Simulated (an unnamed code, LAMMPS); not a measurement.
## Amorphous carbon (123 atoms): cheaper and dearer calculations compared

One fixed geometry of amorphous carbon (123 atoms) is solved on a ladder of settings. A setting counts as converged where the r.m.s. difference of forces stays under 1 % of the r.m.s. force.

Main program and level: unnamed code; Kohn-Sham DFT, PBE, PAW (set soft_2), plane waves.

Report form: the programs' logs are mostly left out.

In doubt: the hybrid run may have settled on a false gap or state (step 8), so the values of those runs are not to be relied on; a hybrid run on one k-point (step 8), which bears on gaps, levels and energies.

## 1. Set-up

The cell holds 123 atoms: 123 C. Cell: a = 11.085 Å, b = 11.085 Å, c = 11.085 Å, α = 90.0°, β = 90.0°, γ = 90.0°. 123 atoms (123 C) placed at random at 1.8 g/cm³, melted at 6000 K for 10 ps at fixed volume with the LCBOP (Los and Fasolino, Phys. Rev. B 68, 024107 (2003)). Quenched from 5000 K to 300 K at 500 K/ps and fixed volume, held 5 ps, then minimised at fixed cell.

Before any run, some limits are plain. The quench rate of 500 K/ps is many orders above laboratory rates, so the cell is likely richer in defects and strain than a real sample. The network of bonds at the start is that of the classical potential that made the cell, and needn't be the one that DFT or experiment would give. Only the Γ point is sampled in the main run, in a cell whose shortest periodic width is 11 Å.

## 2. The classical run that made the cell

A classical potential makes the cell.

This step: classical MD, LCBOP (Los and Fasolino, Phys. Rev. B 68, 024107 (2003)) (LAMMPS 22 Jul 2025 - Update 4).

File in.lmp:

```
# melt-quench of C123
units metal
atom_style atomic
boundary p p p
region box block 0 11.0851 0 11.0851 0 11.0851
create_box 1 box
mass 1 12.0110   # C
create_atoms 1 random 123 676399 NULL overlap 1.6 maxtry 2000
pair_style lcbop
pair_coeff * * C.lcbop C
neigh_modify delay 0 every 1 check yes
thermo_style custom step time temp pe press density
thermo_modify norm yes
timestep 0.0005
thermo 100
min_style cg
minimize 1e-4 1e-4 200 2000
reset_timestep 0
velocity all create 6000 676400 mom yes dist gaussian
fix lim all nve/limit 0.05
fix lan all langevin 6000 6000 0.05 676401 zero yes
thermo 500
run 1000 post no
unfix lim
unfix lan
thermo 3333
fix md all nvt temp 6000 6000 0.05
run 20000 post no
unfix md
thermo 2000
fix md all nvt temp 6000 5000 0.05
run 6000 post no
unfix md
compute msd all msd com yes
# [... 11 lines left out ...]
thermo 5000
fix md all nvt temp 300 300 0.05
run 10000 post no
unfix md
thermo 100
min_style cg
minimize 0 1e-3 2000 20000
write_dump all custom glass.dump id type xs ys zs modify sort id
```

Command:

```console
> lmp -in in.lmp -log none -nocite
```

## 3. Plane-wave single point

This run is the reference for what follows, at a cutoff of 420 eV.

File input.yaml:

```yaml
crystal:
  lattice:
    - [11.0851, 0.0, 0.0]
    - [0.0, 11.0851, 0.0]
    - [0.0, 0.0, 11.0851]
  atoms:
    - { symbol: C, position: [0.55182, 0.04648, 0.21995] }
    - { symbol: C, position: [0.65825, 0.63205, 0.05931] }
    - { symbol: C, position: [0.29273, 0.35904, 0.39607] }
    - { symbol: C, position: [0.20737, 0.05499, 0.98882] }
    - { symbol: C, position: [0.69144, 0.57623, 0.34724] }
    - { symbol: C, position: [0.0351, 0.96142, 0.46996] }
    - { symbol: C, position: [0.72268, 0.27955, 0.38558] }
    - { symbol: C, position: [0.31909, 0.47082, 0.32718] }
    - { symbol: C, position: [0.42096, 0.13121, 0.90334] }
    - { symbol: C, position: [0.85008, 0.50987, 0.5907] }
    - { symbol: C, position: [0.3081, 0.79701, 0.37642] }
    - { symbol: C, position: [0.56093, 0.76976, 0.34687] }
    - { symbol: C, position: [0.98794, 0.37056, 0.46753] }
    - { symbol: C, position: [0.65394, 0.73876, 0.87437] }
    - { symbol: C, position: [0.17956, 0.58212, 0.92404] }
    - { symbol: C, position: [0.8079, 0.93787, 0.96228] }
    - { symbol: C, position: [0.29469, 0.50486, 0.67702] }
    - { symbol: C, position: [0.11852, 0.98529, 0.5687] }
    - { symbol: C, position: [0.7632, 0.72279, 0.80695] }
    - { symbol: C, position: [0.25265, 0.05692, 0.77238] }
    - { symbol: C, position: [0.19833, 0.70544, 0.96577] }
    - { symbol: C, position: [0.11951, 0.51154, 0.28051] }
    - { symbol: C, position: [0.19566, 0.47881, 0.99598] }
    - { symbol: C, position: [0.15095, 0.9725, 0.78488] }
    - { symbol: C, position: [0.523, 0.58076, 0.74017] }
    - { symbol: C, position: [0.7418, 0.03723, 0.34843] }
    - { symbol: C, position: [0.93623, 0.01883, 0.22924] }
    - { symbol: C, position: [0.45586, 0.10244, 0.14107] }
    - { symbol: C, position: [0.67411, 0.16579, 0.65323] }
    - { symbol: C, position: [0.29924, 0.10737, 0.65804] }
    - { symbol: C, position: [0.00107, 0.33187, 0.34376] }
    - { symbol: C, position: [0.6115, 0.49511, 0.68445] }
    [... 85 atom lines left out ...]
    - { symbol: C, position: [0.97965, 0.79673, 0.2143] }
    - { symbol: C, position: [0.38976, 0.58627, 0.70747] }
    - { symbol: C, position: [0.79546, 0.01876, 0.47144] }
    - { symbol: C, position: [0.09823, 0.91369, 0.67798] }
    - { symbol: C, position: [0.26173, 0.69453, 0.30195] }
    - { symbol: C, position: [0.86645, 0.61488, 0.21573] }
kpoints:
  mp_grid: { grid: [1, 1, 1] }
hamiltonian:
  xc: pbe
scf:
  occupations: { method: gaussian, width: 0.025 }
output:
  forces: true
  stress: true
  populations: true
  dos:
    method: { smearing: { sigma: 0.08 } }
    de: 0.1
    projected: { site_lists: { C: [C] } }
  eigenvalues: true
  write_density: true
  write_potential: true
  volumetric_format: npy
  elf: true
```

Command:

```console
> dft run input.yaml --threads 4 --pin off --max-ram 8192MiB --backend cpu --events-out ev --progress --plain --runs-dir out
```

Run time: 31 s. Hardware: 4 threads of Arm Neoverse V1, shared host; peak memory 1.6 GiB.

The program notes that the exchange-correlation potential is rough where the density is thin.

Numbers from this run:

| Quantity | Value |
| --- | --- |
| free energy | -30751.4408 eV |
| free energy per atom | -250.0117 eV/atom |
| SCF cycles | 12 |
| pressure | -13.75 GPa |
| r.m.s. force component | 1.37 eV/Å |
| longest force | 5.795 eV/Å |
| Fermi energy | 4.447 eV |
| levels partly filled by over 2 per cent | 2 |
| spilling of the projection | 0.009294 |

The r.m.s. force component of 1.4 eV/Å and the pressure of -14 GPa set the scale for the differences below.

## 4. Dispersion D3(BJ)

Semilocal functionals miss long-range dispersion, so a term for it is added. Such a term doesn't depend on the density, so the levels stay.

This step: Kohn-Sham DFT, PBE+D3(BJ), PAW (set soft_2), plane waves (unnamed code).

input.yaml, the sections that differ from step 3:

```yaml
hamiltonian:
  xc: pbe
  dispersion: d3bj
output:
  forces: true
  stress: true
  populations: intrinsic
  dos:
    method: { smearing: { sigma: 0.15 } }
    de: 0.1
    projected: { site_lists: { C: [C] } }
  eigenvalues: true
# crystal, kpoints, scf: as in step 3
```

It took 29 s on 4 threads; peak memory 1.6 GiB.

Forces differ from the reference by 22 meV/Å r.m.s., 1.6 % of their size; the pressure by -1.4 GPa.

## 5. Spin polarised

Spin is switched on, but no starting moments are typed.

This step: Kohn-Sham DFT, PBE, PAW (set soft_2), plane waves (unnamed code).

input.yaml, the sections that differ from step 4:

```yaml
hamiltonian:
  xc: pbe
output:
  forces: true
  stress: true
  populations: true
  dos:
    method: { smearing: { sigma: 0.1 } }
    de: 0.1
    projected: { site_lists: { C: [C] } }
  eigenvalues: true
magnetization:
  spin_polarized: true
# crystal, kpoints, scf: as in step 4
```

The job ended after 2.5 min (4 threads; peak memory 2.7 GiB; 9.8 min of CPU time).

The program notes that spin was on with no starting moments and the stability of the SCF solution was not settled.

Forces differ from the reference by 99 meV/Å r.m.s., 7.2 % of their size; the energy by -0.96 meV/atom and the pressure by +0.11 GPa. It took 2.5 min and 58 cycles; the reference's time can't be set against it, since the two runs asked for unlike analyses.

Numbers from this run:

| Item | Value |
| --- | --- |
| free energy | -30751.5595 eV |
| free energy per atom | -250.0127 eV/atom |
| SCF cycles | 58 |
| pressure | -13.64 GPa |
| r.m.s. force component | 1.368 eV/Å |
| longest force | 5.88 eV/Å |
| Fermi energy | 4.429 eV |
| levels partly filled by over 2 per cent | 2 |
| total moment | 2.035 μB |
| absolute moment | 6.415 μB |
| spilling of the projection | 0.009273 |

Length of the force by element and coordination:

```
element  coordination  atoms  mean length of the force (eV/Å)  spread  least  most
      C           all    123                             2.13    1.04  0.305  5.88
      C             2     11                             2.24    1.01  0.612  4.06
      C             3    112                             2.12    1.04  0.305  5.88
```

The mean of these charges, 0.037 e, is only the charge that the projection spills.

Löwdin charges by element and coordination (they lack the spilled electrons, 0.037 e an atom on average):

```
element  coordination  atoms  mean charge (e)  spread    least    most
      C           all    123           0.0371  0.0223  -0.0564   0.105
      C             2     11           0.0237  0.0332  -0.0564  0.0666
      C             3    112           0.0384  0.0205   0.0011   0.105
```

Magnetic moments by element and coordination:

```
element  coordination  atoms  mean moment (μB)  spread   least   most
      C           all    123            0.0071  0.0417  -0.103  0.235
      C             2     11            0.0397  0.0885  -0.103  0.235
      C             3    112            0.0039   0.032  -0.102  0.208
```

States in the cell by windows of 1 eV, zero at the Fermi level; the larger projections on atomic orbitals stand beside the total:

```
from (eV)  to (eV)  total up  total down   C p  C s
      -10       -9      12.3        12.4  19.2  5.2
       -9       -8      14.5        14.4  24.8  3.7
       -8       -7      21.1        21.0  38.5  3.1
       -7       -6      21.0        21.3  39.9  2.1
       -6       -5      17.5        17.6  33.4  1.5
       -5       -4      12.2        12.0  23.2  0.9
       -4       -3      13.4        13.6  25.8  1.1
       -3       -2      16.6        16.3  31.4  1.3
       -2       -1      13.9        13.6  26.1  1.2
       -1        0      16.2        14.8  29.2  1.5
        0        1      12.6        14.0  24.8  1.4
        1        2      11.7        11.8  21.8  1.3
        2        3      12.3        12.7  22.8  1.4
        3        4      13.7        13.9  24.7  1.7
        4        5      10.2         9.9  16.2  1.4
```

Between -20 and -10 eV lie 176 more states.

The levels nearest the highest filled one (over half full), pooled over k-points and spins:

```
level less the highest filled one (eV)  occupation
                                -0.154           1
                                -0.128           1
                                -0.110           1
                                -0.107           1
                               -0.0034       0.982
                                     0       0.972
                                0.0638       0.045
                                 0.145           0
                                 0.181           0
                                 0.235           0
                                 0.238           0
                                 0.295           0
```

## 6. Cutoff 500 eV

A higher cutoff tests whether the basis of the reference is converged. It goes from 420 to 500 eV.

input.yaml, as its differences from that of step 5:

```diff
@@ -18,3 +18,3 @@
   dos:
-    method: { smearing: { sigma: 0.1 } }
+    method: { smearing: { sigma: 0.08 } }
     de: 0.1
@@ -22,3 +22,3 @@
   eigenvalues: true
-magnetization:
-  spin_polarized: true
+basis:
+  ecutwfc: "500 eV"
```

It took 36 s on 4 threads; peak memory 2 GiB; 2.3 min of CPU time.

Forces differ from the reference by 0.64 meV/Å r.m.s., 0.046 % of their size, well within a tolerance of 1 %; the energy by -2.6 meV/atom.

## 7. Norm-conserving potentials (1116 eV)

Another set of potentials is tried, to see how much of the result hangs on them. Both sets freeze the same number of core electrons. Besides, the cutoff goes from 420 to 1116 eV.

This step: Kohn-Sham DFT, PBE, norm-conserving pseudopotentials, plane waves (unnamed code).

input.yaml, the sections that differ from step 6:

```yaml
hamiltonian:
  xc: pbe
  pseudopotentials: { kind: nc }
output:
  forces: true
  stress: true
  populations: intrinsic
  dos:
    method: { smearing: { sigma: 0.1 } }
    de: 0.1
    projected: { site_lists: { C: [C] } }
  eigenvalues: true
# crystal, kpoints, scf: as in step 6
# basis: removed
```

Elapsed: 1.8 min, on 4 threads; peak memory 5.5 GiB.

Forces differ from the reference by 4.0 meV/Å r.m.s., 0.29 % of their size; the pressure by -0.081 GPa. It took 1.8 min and 13 cycles; the reference's time can't be set against it, since the two runs asked for unlike analyses.

## 8. Functional PBE0

PBE0 mixes in a quarter of exact exchange at all ranges.

This step: Kohn-Sham DFT, PBE0, PAW (set soft_2), plane waves (unnamed code).

input.yaml, the sections that differ from step 7:

```yaml
hamiltonian:
  xc: pbe0
output:
  forces: true
  stress: true
  populations: true
  dos:
    method: { smearing: { sigma: 0.15 } }
    de: 0.1
    projected: { site_lists: { C: [C] } }
  eigenvalues: true
# crystal, kpoints, scf: as in step 7
```

The job ended after 16 min (4 threads; peak memory 4.3 GiB).

The program notes that the gap may close elsewhere in the zone, the gap was narrow in the semilocal warm-up, the exchange threshold is loose for the stress and the SCF threshold is loose for the stress.

Forces differ from the reference by 290 meV/Å r.m.s., 21 % of their size; the pressure by -5.1 GPa. It took 16 min and 91 cycles; the reference's time can't be set against it, since the two runs asked for unlike analyses.

## 9. Functional LDA

LDA has no gradient correction and tends to overbind.

This step: Kohn-Sham DFT, LDA, PAW (set soft_2), plane waves (unnamed code).

input.yaml, as its differences from that of step 8:

```diff
@@ -10,3 +10,3 @@
 hamiltonian:
-  xc: pbe0
+  xc: lda
 scf:
@@ -18,3 +18,3 @@
   dos:
-    method: { smearing: { sigma: 0.15 } }
+    method: { smearing: { sigma: 0.1 } }
     de: 0.1
```

Run time: 25 s. Hardware: 4 threads; peak memory 1.5 GiB; 95 s of CPU time.

Forces differ from the reference by 91 meV/Å r.m.s., 6.6 % of their size; the pressure by -6.3 GPa.

## 10. K-mesh 2×2×2

A denser mesh tests the sampling of the Brillouin zone.

This step: Kohn-Sham DFT, PBE, PAW (set soft_2), plane waves (unnamed code).

input.yaml, the sections that differ from step 9:

```yaml
kpoints:
  mp_grid: { grid: [2, 2, 2] }
hamiltonian:
  xc: pbe
output:
  forces: true
  stress: true
  populations: true
  dos:
    method: { smearing: { sigma: 0.08 } }
    de: 0.1
    projected: { site_lists: { C: [C] } }
  eigenvalues: true
# crystal, scf: as in step 9
```

Run time: 4.3 min. Hardware: 4 threads; peak memory 6 GiB; 17 min of CPU time.

The program notes that it cut back its work space to fit the memory limit.

Forces differ from the reference by 101 meV/Å r.m.s., 7.4 % of their size, far over a tolerance of 1 %; the energy by +0.98 meV/atom and the pressure by +0.024 GPa. It took 4.3 min and 12 cycles; the reference's time can't be set against it, since the two runs asked for unlike analyses. This is the tighter run, so the reference isn't converged in this setting (nor is this run shown to be).

## 11. Accuracy high

The program's preset is set to high. The cutoff stays at 420 eV, so this doesn't test the plane-wave basis.

input.yaml, the sections that differ from step 10:

```yaml
kpoints:
  mp_grid: { grid: [1, 1, 1] }
output:
  forces: true
  stress: true
  populations: intrinsic
  dos:
    method: { smearing: { sigma: 0.08 } }
    de: 0.1
    projected: { site_lists: { C: [C] } }
  eigenvalues: true
accuracy: high
# crystal, hamiltonian, scf: as in step 10
```

It took 31 s on 4 threads; peak memory 1.8 GiB.

Forces differ from the reference by 0.013 meV/Å r.m.s., 9.0e-4 % of their size, well within a tolerance of 1 %.

## 12. What each setting buys

Each row is set against the plane-wave reference (Kohn-Sham DFT, PBE, PAW (set soft_2), plane waves; r.m.s. force component 1.37 eV/Å). Energies are set beside the reference only for runs with its functional, potentials and electron count. The program adds a Pulay correction for the finite basis to its stress, so pressure follows the cutoff otherwise than in a code without one. Times are for 4 threads of Arm Neoverse V1, shared host. The reference's time includes ELF and grids, which some other runs skip.

```
                                 run  Δ force, r.m.s. (meV/Å)  share of r.m.s. force (%)  Δ energy (meV/atom)  Δ pressure (GPa)  cycles     time  host memory (GiB)
                           reference                        -                          -                    -                 -      12     31 s                1.6
                   dispersion D3(BJ)                     22.2                       1.62                    -             -1.35      12     29 s                1.6
                      spin polarised                     98.7                       7.20               -0.965             0.107      58  2.5 min                2.7
                       cutoff 500 eV                    0.637                     0.0465                -2.63            0.0062      12     36 s                2.0
norm-conserving potentials (1116 eV)                     4.04                      0.295                    -           -0.0807      13  1.8 min                5.5
                     functional PBE0                      290                       21.2                    -             -5.10      91   16 min                4.3
                      functional LDA                     90.5                       6.60                    -             -6.26      11     25 s                1.5
                        k-mesh 2×2×2                      101                       7.40                0.979            0.0238      12  4.3 min                6.0
                       accuracy high                    0.013                     9.0e-4                    0                 0      15     31 s                1.8
```

(Continued in part 2 of 2.)

[Logs are printed without paths, hosts, clocks, repeated set-up lines and the standing remarks that a program may print on its own settings, such as how far it seeks lower states.]

[Hosts, paths, dates, database ids (printed as entryN), source tags and the programs' standing remarks are cut or masked in the printed files.]
